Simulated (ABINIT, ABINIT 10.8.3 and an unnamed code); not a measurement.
# Excitons of Rb2H6Pt (Fm-3m): kernels and approximations

Aim: the absorption spectrum of Rb2H6Pt (Fm-3m) with electron-hole interaction, and what each part of the kernel does.

Main program and level: ABINIT 10.8.3 and the unnamed code; LDA and many-body steps on it, plane waves.

## (1) The structure

It takes space group Fm-3m (No. 225, cubic). The conventional cell has a = 8.522 Å, b = 8.522 Å, c = 8.522 Å, α = 90.00°, β = 90.00°, γ = 90.00°. Rb has 12 H at 3.05 Å nearest. H has 1 Pt at 1.64 Å and 4 H at 2.32 Å and 4 Rb at 3.05 Å nearest. Nearest to Pt lie 6 H at 1.64 Å. Farther neighbours are not listed.

The cell and positions are those that the Materials Project relaxed with its own functionals (PBE, PBE+U or r2SCAN), kept fixed. Spin-orbit coupling is left out unless a step names it.

## (2) Empty states on the mesh, 2×2×2 mesh, 104 bands

This step: ABINIT 10.8.3; DFT, LDA, plane waves, norm-conserving pseudopotentials.

The sums over transitions need many empty states on a uniform mesh; this step solves for them.

Contents of run.abi:

```
acell 3*1.0 Angstrom
rprim 
  0.000000000000 4.260795920000 4.260795920000
  4.260795920000 0.000000000000 4.260795920000
  4.260795920000 4.260795920000 0.000000000000
ntypat 3
znucl 37 1 78
natom 9
typat 1 1 2 2 2 2 2 2 3
xred 
  0.750000000000 0.750000000000 0.750000000000
  0.250000000000 0.250000000000 0.250000000000
  0.807305340000 0.807305340000 0.192694660000
  0.192694660000 0.807305340000 0.192694660000
  0.807305340000 0.192694660000 0.192694660000
  0.192694660000 0.192694660000 0.807305340000
  0.807305340000 0.192694660000 0.807305340000
  0.192694660000 0.807305340000 0.807305340000
  0.000000000000 0.000000000000 0.000000000000
pp_dirpath "pseudos"
pseudos "Rb.upf, H.upf, Pt.upf"
ecut 34
ngkpt 2 2 2
nshiftk 1
shiftk 0 0 0
kptopt 1
chksymbreak 0
iscf -2
irdden 1
istwfk *1
nband 104
nbdbuf 8
tolwfr 1e-09
nstep 60
prtvol 0
indata_prefix "in"
outdata_prefix "out"
tmpdata_prefix "tmp"
```

Command:

```
> OMP_NUM_THREADS=1 mpirun -n 4 abinit run.abi > log
```

Numbers of over 12 decimals in the logs are rounded to 6 here.

The log of the run:

```text
.Version 10.8.3 of ABINIT. v10.8.2 released Aug 2026.

 Symmetries : space group Fm -3 m (#225); Bravais cF (face-center cubic)
[... echo of the input left out ...]
== DATASET  1 ==================================================================
-   mpi_nproc: 4, omp_nthreads: 1 (-1 if OMP is not activated)
-    --> not optimal distribution: autoparal keyword recommended in input file <--

--- !DatasetInfo
iteration_state: {dtset: 1, }
dimensions: {natom: 9, nkpt: 3, mband: 104, nsppol: 1, nspinor: 1, nspden: 1, mpw: 9922, }
cutoff_energies: {ecut:  34.0, pawecutdg:  -1.0, }
[...]
1.13167    1.13167    1.13167    1.15483    1.15483    1.15524    1.15524    1.19060
   1.19060    1.19060    1.27373    1.27403    1.27598    1.28850    1.28921    1.29381
 prteigrs : prtvol=0 or 1, do not print more k-points.

== END DATASET(S) ==============================================================
================================================================================

 -outvars: echo values of variables after computation  --------
            nband         104
             nkpt           3
          spgroup         225
 [... the other variables as echoed above ...]

 Calculation completed.
```

Elapsed: 43 s, on 4 MPI ranks of Arm Neoverse V1, shared host; peak memory 0.4 GiB.

This step gave:

```yaml
gap: 3.783 eV
k_of_the_valence_top: 0.5, 0.5, 0
k_of_the_conduction_bottom: 0.5, 0.5, 0
least_direct_gap: 3.783 eV
k_points_computed: 3
lowest_point_of_the_top_converged_band_above_the_valence_top: 32.32 eV
```

On this mesh the gap is 3.783 eV.

The density comes from a self-consistent run that is not shown.

## (3) Screening, 2×2×2 mesh, 96 bands, screening to 98 eV

The RPA dielectric matrix is built and inverted for each q.

This step: RPA screening on LDA, plane waves, norm-conserving pseudopotentials.

Changes to run.abi since step 2:

```diff
@@ -27,10 +27,11 @@
 chksymbreak 0
-iscf -2
-irdden 1
 istwfk *1
-nband 104
-nbdbuf 8
-tolwfr 1e-09
-nstep 60
-prtvol 0
+occopt 1
+irdwfk 1
+optdriver 3
+nband 96
+ecuteps 3.6
+inclvkb 2
+awtr 1
+symchi 1
 indata_prefix "in"
```

The log of the run:

```text
.Version 10.8.3 of ABINIT. v10.8.2 released Aug 2026.

 Symmetries : space group Fm -3 m (#225); Bravais cF (face-center cubic)
[... echo of the input left out ...]
== DATASET  1 ==================================================================
-   mpi_nproc: 4, omp_nthreads: 1 (-1 if OMP is not activated)

--- !DatasetInfo
iteration_state: {dtset: 1, }
dimensions: {natom: 9, nkpt: 3, mband: 96, nsppol: 1, nspinor: 1, nspden: 1, mpw: 9922, }
cutoff_energies: {ecut:  34.0, pawecutdg:  -1.0, }
[...]
--------------------------------------------------------------------------------
[... chi0 elements left out ...]
 For q-point:  0.000010 0.000020 0.000030
  dielectric constant =   2.8057
  dielectric constant without local fields =   3.6134

  Average fulfillment of the sum rule on Im[epsilon] for q-point    1 :     56.15  [%]
[... wings left out ...]
  q-point number  2        q = ( 0.500000, 0.000000, 0.000000) [r.l.u.]
--------------------------------------------------------------------------------
[... chi0 elements left out ...]
  Average fulfillment of the sum rule on Im[epsilon] for q-point    2 :     64.23  [%]

 [... 1 further q-points ...]
```

Run time: 18 s. Hardware: 4 MPI ranks; peak memory 1.6 GiB.

Numbers from this step:

```
ε∞ with local fields, on this mesh, along the program's q direction : 2.806
the same without local fields                                       : 3.613
plasma frequency                                                    : 19.35 eV
plane waves in the screening matrix                                 : 331
```

Local fields lower ε∞ by 22 %. On a Γ-centred mesh this coarse the value itself is usually too large, while a short band sum pulls it down.

## (4) Self-energy, 2×2×2 mesh, 96 bands, screening to 98 eV

The self-energy is evaluated for the states that the input lists, and the levels follow from it, in one-shot runs by the linearised quasiparticle equation.

This step: G0W0 on LDA, plane waves, norm-conserving pseudopotentials.

Changes to run.abi since step 3:

```diff
@@ -30,8 +30,17 @@
 irdwfk 1
-optdriver 3
+optdriver 4
 nband 96
+gwcalctyp 0
+ecutsigx 34
+symsigma 1
+nkptgw 2
+kptgw 
+  0.5000000000 0.5000000000 0.0000000000
+  0.0000000000 0.0000000000 0.0000000000
+bdgw 
+  20 23
+  19 24
 ecuteps 3.6
-inclvkb 2
-awtr 1
-symchi 1
+irdscr 1
+ppmodel 1
 indata_prefix "in"
```

The log of the run:

```text
.Version 10.8.3 of ABINIT. v10.8.2 released Aug 2026.

 Symmetries : space group Fm -3 m (#225); Bravais cF (face-center cubic)
[... echo of the input left out ...]
== DATASET  1 ==================================================================
-   mpi_nproc: 4, omp_nthreads: 1 (-1 if OMP is not activated)

--- !DatasetInfo
iteration_state: {dtset: 1, }
dimensions: {natom: 9, nkpt: 3, mband: 96, nsppol: 1, nspinor: 1, nspden: 1, mpw: 9922, }
cutoff_energies: {ecut:  34.0, pawecutdg:  -1.0, }
[...]
Band     E0 <VxcDFT>   SigX SigC(E0)      Z dSigC/dE  Sig(E)    E-E0       E
[...]
23   4.515 -11.621  -7.111  -2.240   0.857  -0.167  -9.676   1.944   6.459
       24   4.515 -11.621  -7.111  -2.240   0.857  -0.167  -9.676   1.944   6.459

== END DATASET(S) ==============================================================
================================================================================

 -outvars: echo values of variables after computation  --------
           etotal      0.0000000000E+00
            nband          96
             nkpt           3
          spgroup         225
 [... the other variables as echoed above ...]

 Calculation completed.
```

Elapsed: 9.3 s, on 4 MPI ranks; peak memory 1 GiB; 37 s of CPU time.

Numbers from this step:

```yaml
g0w0_gap_on_the_points_computed: 6.056 eV
starting_gap_on_the_mesh: 3.783 eV
k_of_the_valence_top: 0.5, 0.5, 0
k_of_the_conduction_bottom: 0.5, 0.5, 0
least_direct_g0w0_gap_on_the_computed_points: 6.056 eV
```

The gap on the mesh goes from 3.78 eV to 6.06 eV, a correction of +2.27 eV.

The gap opens by 2.273 eV; the next steps shift the empty bands rigidly by 2.273 eV.

## (5) Excitons

Optical absorption needs the electron-hole interaction, solved here in a basis of vertical transitions on the mesh.

This step: Bethe-Salpeter equation on LDA with a scissors shift, plane waves, norm-conserving pseudopotentials.

Changes to run.abi since step 4:

```diff
@@ -30,17 +30,17 @@
 irdwfk 1
-optdriver 4
-nband 96
-gwcalctyp 0
-ecutsigx 34
-symsigma 1
-nkptgw 2
-kptgw 
-  0.5000000000 0.5000000000 0.0000000000
-  0.0000000000 0.0000000000 0.0000000000
-bdgw 
-  20 23
-  19 24
+optdriver 99
+bs_calctype 1
+mbpt_sciss 2.273 eV
+bs_loband 13
+nband 30
+bs_exchange_term 1
+bs_coulomb_term 11
+bs_coupling 0
+bs_algorithm 1
+bs_freq_mesh 0 12 0.1 eV
+zcut 0.15 eV
 ecuteps 3.6
+ecutwfn 17
+inclvkb 2
 irdscr 1
-ppmodel 1
 indata_prefix "in"
```

The log of the run:

```text
.Version 10.8.3 of ABINIT. v10.8.2 released Aug 2026.

 Symmetries : space group Fm -3 m (#225); Bravais cF (face-center cubic)
[... echo of the input left out ...]
== DATASET  1 ==================================================================
-   mpi_nproc: 4, omp_nthreads: 1 (-1 if OMP is not activated)

--- !DatasetInfo
iteration_state: {dtset: 1, }
dimensions: {natom: 9, nkpt: 3, mband: 30, nsppol: 1, nspinor: 1, nspden: 1, mpw: 3498, }
cutoff_energies: {ecut:  17.0, pawecutdg:  -1.0, }
electrons: {nelect:   4.20000000E+01, charge:   0.00000000E+00, occopt:   1.00000000E+00, tsmear:   1.00000000E-02, }

 Exciton: Calculation of dielectric properties by solving the Bethe-Salpeter equation
 in frequency domain and reciprocal space on a transitions basis set.
 Based on a program developed by L. Reining, V. Olevano, F. Sottile,
 S. Albrecht, and G. Onida. Incorporated in ABINIT by M. Giantomassi.

.Using double precision arithmetic ; gwpc =  8

[... cell and pseudopotentials left out ...]
--------------------------------------------------------------------------------

 ==== K-mesh for the wavefunctions ====
 Number of points in the irreducible wedge :     3
[... list of points left out ...]
 Together with 48 symmetry operations and time-reversal symmetry
 yields     8 points in the full Brillouin Zone.

 ==== Q-mesh for the screening function ====
 Number of points in the irreducible wedge :     3
[... list of points left out ...]
 Together with 48 symmetry operations and time-reversal symmetry
 yields     8 points in the full Brillouin Zone.

 vcoul_init : cutoff-mode = AUXILIARY_FUNCTION
 q-points for optical limit:   1
     1)      0.000010    0.000020    0.000030
 setmesh: FFT mesh size selected  =    32x   32x   32
          total number of points  =        32768

 ==== Fundamental parameters for the solution of the Bethe-Salpeter equation: ====
 Algorithm: Direct diagonalization.
 Dimension of the v, W matrices,  npweps  = 331
 Cutoff for the wavefunctions,    npwwfn  = 3479
 Number of k-points in the IBZ,   nkibz   = 3
 Highest empty band included,     nband   = 30
 === Spin UP ===
 Number of resonant transitions          648
 Lowest occupied state                   13
 Highest occupied state                  21
 Lowest unoccupied state                 22
 Highest unoccupied state                30
 Minimum frequency [eV]           Emin    =   0.00
 Maximum frequency [eV]           Emax    =  12.00
 Frequency step [eV]              dE      =   0.10
 Lorentzian broadening [eV]       eta     =   0.15
 RPA L0 with KS energies and KS wavefunctions
 Scissors operator energy [eV] =          2.27
 Local fields effects (v term) included
 Excitonic effects (W term) included
 Full W_GG' included
 W is read from an external SCR file
 Resonant-only calculation (Hermitian case)

 Calculating epsilon_Macro(q-->0,w), along the following directions:
 q = (  1.479718  0.000000  0.000000) [r.l.u.]
 q = (  0.000000  1.479718  0.000000) [r.l.u.]
 q = (  0.000000  0.000000  1.479718) [r.l.u.]
 q = (  0.000000  1.281474  1.281474) [r.l.u.]
 q = (  1.281474  0.000000  1.281474) [r.l.u.]
 q = (  1.281474  1.281474  0.000000) [r.l.u.]
 Number of electrons calculated from density =   41.9835; Expected =   42.0000
 average of density, n =  0.040214
 r_s =    1.8107
 omega_plasma =   19.3440 [eV]

. Writing resonant excitonic Hamiltonian on file out_BSR; file size=   0.00 [Gb].
 Direct diagonalization of the resonant excitonic Hamiltonian, Matrix size= 648
. Using LAPACK sequential version.
 Excitonic eigenvalues in eV up to n=   32
   4.77842   4.84522   4.84946   4.94940   4.95404   4.95851   5.04521   5.22096
   5.22187   5.53475   5.53567   5.59923   5.66692   5.68892   5.69942   5.70645
   5.71352   5.77855   5.97598   5.98048   5.98723   6.16158   6.16513   6.23561
   6.34420   6.34429   6.38989   6.42021   6.42075   6.52195   6.53609   6.53662

 First excitonic eigenvalue=    4.78 [eV]
 Last  excitonic eigenvalue=   17.13 [eV]

 GW  direct gap       6.06  0.00 [eV]
 EXC direct gap       4.78  0.00 [eV]
 EXC binding energy   1.28  0.00 [eV]

 Excitonic eigenvalues up to the GW energy gap [eV]
  1 (  4.78  0.00)
  2 (  4.85  0.00)
  3 (  4.85  0.00)
  4 (  4.95  0.00)
  5 (  4.95  0.00)
  6 (  4.96  0.00)
[...]
19 (  5.98  0.00)
 20 (  5.98  0.00)
 21 (  5.99  0.00)

 Macroscopic dielectric function:
 omega [eV] <KS_RPA_nlf>  <GW_RPA_nlf>  <BSE>
   0.0000   2.8448   0.0000   2.3188   0.0000   2.5276   0.0000
   0.1000   2.8454   0.0019   2.3190   0.0006   2.5280   0.0010
   0.2000   2.8473   0.0038   2.3196   0.0013   2.5290   0.0021
   0.3000   2.8504   0.0057   2.3207   0.0019   2.5308   0.0031
   0.4000   2.8549   0.0077   2.3221   0.0025   2.5332   0.0042
   0.5000   2.8606   0.0096   2.3240   0.0032   2.5363   0.0053
   0.6000   2.8677   0.0117   2.3264   0.0038   2.5402   0.0064
   0.7000   2.8762   0.0138   2.3291   0.0045   2.5448   0.0075
   0.8000   2.8860   0.0160   2.3323   0.0051   2.5502   0.0086
   0.9000   2.8974   0.0182   2.3360   0.0058   2.5563   0.0098

 Writing KS-RPA macroscopic dielectric function without local fields to file: out_RPA_NLF_MDF
 Writing GW-RPA macroscopic dielectric function without local fields to file: out_GW_NLF_MDF
 Writing EXC Macroscopic dielectric function to file: out_EXC_MDF

== END DATASET(S) ==============================================================
================================================================================

 -outvars: echo values of variables after computation  --------
           etotal      0.0000000000E+00
            nband          30
             nkpt           3
          spgroup         225
 [... the other variables as echoed above ...]

 Calculation completed.
```

Elapsed: 29 s, on 4 MPI ranks; peak memory 0.69 GiB; 1.9 min of CPU time.

This step gave:

* direct gap of the transition levels: 6.056 eV
* transitions in the window: 648
* first strong exciton (over a fiftieth of the strongest listed): 4.845 eV
* lowest state: 4.778 eV
* binding of the lowest state below the direct gap: 1.278 eV
* Coulomb term of one mesh cell: 1.358 eV

The binding is 0.94 times the screened Coulomb term of one mesh cell (1.36 eV), so it is not shown settled.

The lowest state lies at 4.778 eV, 1.278 eV under the direct gap.

Lines within 3 meV are set at the lowest of them, and the highest group, which the list may cut short, is left out. Lines of the exciton spectrum (strongest = 100):

```
position (eV)  lines merged  oscillator strength, relative
        4.778             1                            0.0
        4.845             1                             29
        4.849             1                             29
        4.949             1                             65
        4.954             1                             65
        4.958             1                            100
        5.045             1                            0.3
        5.221             2                            0.6
        5.535             2                            1.4
        5.599             1                            2.6
        5.667             1                             23
        5.689             1                            4.1
        5.699             1                             31
```

Mean over the three Cartesian directions of q; broadening 0.15 eV; transition window only. Limits: finite bands, cutoff and mesh; no spin polarisation; d states lean on the start; no spin-orbit coupling; coarse k mesh; exciton not shown settled in the k mesh. The ε₂ by photon energy; read off at these points:

```
photon energy (eV)      BSE  no electron-hole interaction  Kohn-Sham, no shift
              0.00        0                             0                    0
              0.30  0.00313                        0.0019               0.0057
              0.60   0.0064                        0.0038               0.0117
              1.00    0.011                        0.0065               0.0206
              1.30   0.0148                        0.0087               0.0286
              1.60   0.0193                         0.011               0.0384
              1.90   0.0244                        0.0137                0.051
              2.30   0.0329                        0.0177               0.0758
              2.60   0.0412                        0.0213                0.106
              2.90   0.0522                        0.0255                0.161
              3.20   0.0673                        0.0306                0.288
              3.50   0.0897                         0.037                0.782
              3.90    0.144                        0.0484                 2.07
              4.20    0.234                        0.0605                 1.14
              4.50    0.503                        0.0777                 3.58
              4.80     2.09                         0.104                 3.14
              4.90     3.16                         0.117                 3.26
              5.10     1.92                         0.150                 2.60
              5.50     1.80                         0.313                 4.83
              5.80     4.06                         0.895                 3.93
              6.00     4.87                          2.70                 6.20
              6.10     3.45                          2.87                 6.53
              6.40     3.70                          1.08                 3.14
              6.60     5.94                          1.70                 1.75
              6.80     2.92                          3.63                 2.76
              7.10     5.14                          3.30                 1.72
              7.40     3.58                          2.77                0.728
              7.70     1.11                          6.68                0.534
              8.00     1.27                          3.41                0.751
              8.40     2.41                          6.53                 3.31
              8.70     1.37                          2.76                 1.78
              9.00    0.885                          2.09                 2.35
              9.30     2.30                          2.29                 1.35
              9.60     3.10                         0.801                0.445
             10.00     1.46                         0.529                0.236
             10.30     1.23                         0.820                0.258
             10.60    0.631                          3.31                0.429
             10.90    0.430                          2.04                0.215
             11.30    0.253                          2.25                0.353
             11.60    0.457                          1.21                0.981
             11.90    0.540                         0.429                0.765
```

(Part 1 of 3 ends here.)

[Paths, hosts, dates, memory and timing lines, banners, echoed tables and standing remarks are left out of the program output.]

[Logs are printed without paths, hosts, clocks, repeated set-up lines and the standing remarks that a program may print on its own settings, such as how far it seeks lower states.]

[Runs of the session that timed out or met a known fault of the program may be left out.]

[Hosts, paths, dates, database ids (printed as entryN), source tags and the programs' standing remarks are cut or masked in the printed files.]

[G0W0 gaps are taken among the corrected bands and points alone; a level outside them can change the order at an edge.]

[Where the unnamed code stands beside ABINIT at settings called matched, ABINIT's density can come from a denser mesh and the files from another edition; pairs whose starting gaps differed by over 0.03 eV were left out, so agreement reads better than it is.]
